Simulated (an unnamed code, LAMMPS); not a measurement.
**What do other settings change for amorphous film on crystalline C with 5 % Si on C sites, (111) (192 atoms)?**

The cell holds 192 atoms: 182 C and 10 Si. Cell: a = 10.086 Å, b = 8.735 Å, c = 24.600 Å, α = 90.0°, β = 90.0°, γ = 90.0°. It derives from C (diamond C) and Si. A 2 x 1 x 2 block of diamond C (a = 3.566 Å), 5 % of C replaced at random by Si with its (111) planes normal to z; the lower 50 % held fixed, the rest melted at 8000 K for 10 ps and cooled to 500 K at 200 K/ps with the Tersoff potential (Tersoff, Phys. Rev. B 39, 5566 (1989)); then all atoms free for 10 ps at 500 K, under 12 Å of vacuum. Minimised at fixed cell. Regions: crystal, 96 atoms (87 C and 9 Si); amorphous, 96 atoms (95 C and 1 Si). Vacuum lies along c.

Geometry: as built.

Reference run: Kohn-Sham DFT, PBE, PAW (set soft_2), plane waves (unnamed code), cutoff 420 eV, k-mesh 1×2×1, fermi-dirac smearing of 0.025 eV.

| Quantity | Value |
| --- | --- |
| r.m.s. force component | 1.152 eV/Å |
| spacing of highest filled and lowest empty level | 0.0157 eV |
| SCF cycles | 16 |
| time | 2.4 min on 4 threads of Intel Xeon Platinum 8488C (Sapphire Rapids), shared host |

Variants, in no order:
A. support functions low
B. cutoff 200 eV
C. rPW86 exchange with PBE correlation+rVV10

Q: Order the variants from the smallest to the largest r.m.s. change of the forces.

A, C, B.

| variant | Δ force, r.m.s. (meV/Å) | share of r.m.s. force (%) |
| --- | --- | --- |
| A. support functions low | 1.19 | 0.103 |
| C. rPW86 exchange with PBE correlation+rVV10 | 73.1 | 6.35 |
| B. cutoff 200 eV | 432 | 37.5 |

The main run has no spin polarisation, so any moments at edges, vacancies or dangling bonds can't form in it.

[Hosts, paths, dates, database ids (printed as entryN), source tags and the programs' standing remarks are cut or masked in the printed files.]
